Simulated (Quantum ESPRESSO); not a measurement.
# NbC (Niobocarbide): zone-centre phonons, part 2 of 2

Aim: the zone-centre modes of NbC (Niobocarbide).

Quantum ESPRESSO 7.5; DFT LDA, scalar-relativistic, plane waves, PseudoDojo norm-conserving pseudopotentials.

So far. Step 4 (Relaxing the cell and atoms): Little changed from the start: no atom moved by 0.005 Å and no cell edge by 0.1 %. Step 5 (Ground state): The cell stands at -0.0060 GPa, close enough for phonons. The relaxed cell has a = 4.426 Å (conventional setting).

**6. Linear response at Γ**

At q = 0 one unit cell holds all displacements; symmetry groups them into irreducible representations that are solved one by one. With smeared occupations no response to a homogeneous field can be asked.

Input file ph.in:

```
phonons
 &inputph
    prefix='x',
    outdir='./tmp',
    fildyn='g.dyn',
    tr2_ph=1.0d-18,
    alpha_mix(1)=0.4,
    nmix_ph=8,
 /
0.000000000000 0.000000000000 0.000000000000
```

On the command line:

```bash
$ OMP_NUM_THREADS=1 mpirun -n 4 ph.x -nk 4 -in ph.in > ph.out
```

Output:

```text
[banners, grids, parts of the stress and lines that vanish by symmetry left out]
[banner, memory and clock lines left out]
Program PHONON v.7.5

     ./tmp/x.save/

     IMPORTANT: XC functional enforced from input :
     Exchange-correlation= PW
                           (   1   4   0   0   0   0   0)
     Any further DFT definition will be discarded
     Please, verify this is what you really want

     G-vector sticks info

     Reading collected, re-writing distributed wavefunctions in ./tmp/

     Number and degeneracy of irreps per q-point
       N         xq(1)         xq(2)         xq(3)   N irreps
       1   0.000000000   0.000000000   0.000000000       2
        3   3

     Calculation of q =    0.0000000   0.0000000   0.0000000

Possibly too few bands at point    1   0.00000   0.00000   0.00000

     phonons

     bravais-lattice index     =            0
     lattice parameter (alat)  =       5.9146  a.u.
     unit-cell volume          =     146.3024 (a.u.)^3
     number of atoms/cell      =            2
     number of atomic types    =            2
     kinetic-energy cut-off    =      74.0000  Ry
     charge density cut-off    =     296.0000  Ry
     convergence threshold     =      1.0E-18
     beta                      =       0.4000
     number of iterations used =            8
     Exchange-correlation= PW
                           (   1   4   0   0   0   0   0)

     celldm(1)=    5.91456  celldm(2)=    0.00000  celldm(3)=    0.00000
     celldm(4)=    0.00000  celldm(5)=    0.00000  celldm(6)=    0.00000

     crystal axes: (cart. coord. in units of alat)
               a(1) = (  0.0000  0.7071  0.7071 )
               a(2) = (  0.7071  0.0000  0.7071 )
               a(3) = (  0.7071  0.7071  0.0000 )

     reciprocal axes: (cart. coord. in units 2 pi/alat)
               b(1) = ( -0.7071  0.7071  0.7071 )
               b(2) = (  0.7071 -0.7071  0.7071 )
               b(3) = (  0.7071  0.7071 -0.7071 )

     Atoms inside the unit cell:

     Cartesian axes

     site n.  atom      mass           positions (alat units)
        1  Nb     92.9064   tau(    1) = (    0.00000    0.00000    0.00000  )
        2  C      12.0110   tau(    2) = (    0.70711    0.70711    0.70711  )

     Computing dynamical matrix for
                    q = (   0.0000000   0.0000000   0.0000000 )

     49 Sym.Ops. (with q -> -q+G )

     G cutoff =  262.2866  (  12627 G-vectors)     FFT grid: ( 36, 36, 36)

     number of k points=    72  Marzari-Vanderbilt smearing, width (Ry)=  0.0200
                       cart. coord. in units 2pi/alat
        k(    1) = (   0.0000000   0.0000000   0.0000000), wk =   0.0011574
        k(    2) = (   0.0589256   0.0589256  -0.0589256), wk =   0.0092593
        k(    3) = (   0.1178511   0.1178511  -0.1178511), wk =   0.0092593
        [... further k-points left out ...]

     PseudoPot. # 1 for Nb read from file:
     ./pseudo/Nb.upf
     Pseudo is Norm-conserving + core correction, Zval = 13.0
     Using radial grid of 1640 points,  6 beta functions with:
                l(1) =   0
                l(2) =   0
                l(3) =   1
                l(4) =   1
                l(5) =   2
                l(6) =   2

     PseudoPot. # 2 for C  read from file:
     ./pseudo/C.upf
     Pseudo is Norm-conserving + core correction, Zval =  4.0
     Using radial grid of 1234 points,  4 beta functions with:
                l(1) =   0
                l(2) =   0
                l(3) =   1
                l(4) =   1

     Mode symmetry, O_h (m-3m)  point group:

     Atomic displacements:
     There are    2 irreducible representations

     Representation     1      3 modes -  To be done

     Representation     2      3 modes -  To be done

     Alpha used in Ewald sum =   2.8000

     Representation #   1 modes #   1   2   3

     Self-consistent Calculation
      iter #   1   av.it.:   6.3
      thresh= 1.000E-02 alpha_mix =  0.400 |ddv_scf|^2 =  2.253E-07
      iter #   2   av.it.:  11.5
      thresh= 4.746E-05 alpha_mix =  0.400 |ddv_scf|^2 =  2.499E-08
      iter #   3   av.it.:  11.8
      thresh= 1.581E-05 alpha_mix =  0.400 |ddv_scf|^2 =  4.351E-10
      iter #   4   av.it.:  12.0
      thresh= 2.086E-06 alpha_mix =  0.400 |ddv_scf|^2 =  2.291E-11
      iter #   5   av.it.:  12.1
      thresh= 4.787E-07 alpha_mix =  0.400 |ddv_scf|^2 =  1.755E-13
      iter #   6   av.it.:  11.8
      thresh= 4.189E-08 alpha_mix =  0.400 |ddv_scf|^2 =  3.103E-14
      iter #   7   av.it.:  12.3
      thresh= 1.762E-08 alpha_mix =  0.400 |ddv_scf|^2 =  4.874E-17
      iter #   8   av.it.:  12.3
      thresh= 6.981E-10 alpha_mix =  0.400 |ddv_scf|^2 =  3.179E-18
      iter #   9   av.it.:  12.4
      thresh= 1.783E-10 alpha_mix =  0.400 |ddv_scf|^2 =  4.215E-20

     End of self-consistent calculation

     Convergence has been achieved

     Representation #   2 modes #   4   5   6

     Self-consistent Calculation
      iter #   1   av.it.:   7.9
      thresh= 1.000E-02 alpha_mix =  0.400 |ddv_scf|^2 =  2.276E-06
      iter #   2   av.it.:  11.7
      thresh= 1.509E-04 alpha_mix =  0.400 |ddv_scf|^2 =  1.832E-07
      iter #   3   av.it.:  12.1
      thresh= 4.280E-05 alpha_mix =  0.400 |ddv_scf|^2 =  4.124E-09
      iter #   4   av.it.:  12.8
      thresh= 6.422E-06 alpha_mix =  0.400 |ddv_scf|^2 =  1.915E-11
      iter #   5   av.it.:  12.3
      thresh= 4.376E-07 alpha_mix =  0.400 |ddv_scf|^2 =  2.679E-12
      iter #   6   av.it.:  12.6
      thresh= 1.637E-07 alpha_mix =  0.400 |ddv_scf|^2 =  1.327E-13
      iter #   7   av.it.:  13.0
      thresh= 3.643E-08 alpha_mix =  0.400 |ddv_scf|^2 =  1.220E-16
      iter #   8   av.it.:  12.0
      thresh= 1.105E-09 alpha_mix =  0.400 |ddv_scf|^2 =  2.866E-17
      iter #   9   av.it.:  12.5
      thresh= 5.353E-10 alpha_mix =  0.400 |ddv_scf|^2 =  2.296E-19

     End of self-consistent calculation

     Convergence has been achieved

     Number of q in the star =    1
     List of q in the star:
          1   0.000000000   0.000000000   0.000000000

     Diagonalizing the dynamical matrix

     q = (    0.000000000   0.000000000   0.000000000 )

 **************************************************************************
     freq (    1) =       0.012408 [THz] =       0.413892 [cm-1]
     freq (    2) =       0.012408 [THz] =       0.413892 [cm-1]
     freq (    3) =       0.012408 [THz] =       0.413892 [cm-1]
     freq (    4) =      16.649436 [THz] =     555.365390 [cm-1]
     freq (    5) =      16.649436 [THz] =     555.365390 [cm-1]
     freq (    6) =      16.649436 [THz] =     555.365390 [cm-1]
 **************************************************************************

     Mode symmetry, O_h (m-3m)  point group:

     freq (   1-   3) =          0.4  [cm-1]   --> T_1u G_15  G_4- I
     freq (   4-   6) =        555.4  [cm-1]   --> T_1u G_15  G_4- I
```

Elapsed: 99 s, on 4 MPI ranks of Arm Neoverse V2, shared host.

Numbers from this step:

| Property | Result |
| --- | --- |
| largest acoustic frequency at the zone centre before the sum rule | 0.41 cm⁻¹ |
| highest optical zone-centre mode (no LO-TO term) | 555.4 cm⁻¹ |
| lowest optical zone-centre mode | 555.4 cm⁻¹ |

The acoustic modes at Γ come out as far as 0.4 cm⁻¹ from zero, where they should vanish, a small numerical error.

**7. Zone-centre analysis**

A rigid shift of the crystal must cost nothing, but grids and finite bases break this; the acoustic sum rule is imposed before the matrix is diagonalised again.

Input file dynmat.in:

```
 &input
    fildyn='g.dyn',
    asr='simple',
    fileig='dynmat.eig',
 /
```

On the command line:

```bash
$ dynmat.x -in dynmat.in > dynmat.out
```

Output:

```text
[banner, memory and clock lines left out]
Program DYNMAT v.7.5

     Reading Dynamical Matrix from file g.dyn
     ...Force constants read
     ...epsilon and Z* not read (not found on file)
     A direction for q was not specified:TO-LO splitting will be absent

     Polarizability (A^3 units)
     multiply by 1.000000 for Clausius-Mossotti correction
         0.000000    0.000000    0.000000
         0.000000    0.000000    0.000000
         0.000000    0.000000    0.000000

     IR activities are in (D/A)^2/amu units

# mode   [cm-1]    [THz]      IR
    1      0.00    0.0000    0.0000
    2      0.00    0.0000    0.0000
    3      0.00    0.0000    0.0000
    4    555.36   16.6493    0.0000
    5    555.36   16.6493    0.0000
    6    555.36   16.6493    0.0000
```

Elapsed: 0.47 s, on 1 thread.

Unit eigenvectors of the mass-weighted matrix after the sum rule; no LO-TO term. Modes at Γ, with each element's share of the kinetic energy:

```csv
mode,frequency (cm⁻¹),symmetry,Nb %,C %
1,0.0,acoustic,89,11
2,0.0,acoustic,89,11
3,0.0,acoustic,89,11
4,555.4,T1u,11,89
5,555.4,T1u,11,89
6,555.4,T1u,11,89
```

Displacements in mode 5 (555.4 cm⁻¹), the largest set to 1:
```
Nb1  0.00  0.00 -0.13
C2   0.00  0.00  1.00
```

The rule moves no optical mode by more than 0.1 cm⁻¹.

**8. Results**

```json
{"space group after relaxation": "Fm-3m", "volume per atom": "10.8 Å³", "highest optical zone-centre mode (no LO-TO term)": "555.4 cm⁻¹", "imaginary optical modes at the zone centre (no q mesh in this session)": "none"}
```

At the LDA level the optical modes of NbC (Niobocarbide) at the zone centre lie at 555 cm⁻¹. Left out of this account: PBE with PseudoDojo NC, since it is gradient-corrected and no frozen-mode check or second program bears its response out. What is said of the levels holds for those shown. These are harmonic frequencies at zero temperature: anharmonic shifts and linewidths and thermal expansion are left out. In a metal the frequencies hang on the k mesh and the smearing, most of all near Kohn anomalies. The runs are without spin polarisation, although the cell has an odd electron count or an open d or f shell, so a magnetic state was not tested. The relaxation ran at 74 Ry, under the 82 Ry recommended for these files; the stress of so short a basis can leave the cell about one per cent too small.

[Host names and launcher messages were left out of these logs when they were recorded.]

[Logs are printed without paths, hosts, clocks, repeated set-up lines and the standing remarks that a program may print on its own settings, such as how far it seeks lower states.]

[Hosts, paths, dates, database ids (printed as entryN), source tags and the programs' standing remarks are cut or masked in the printed files.]
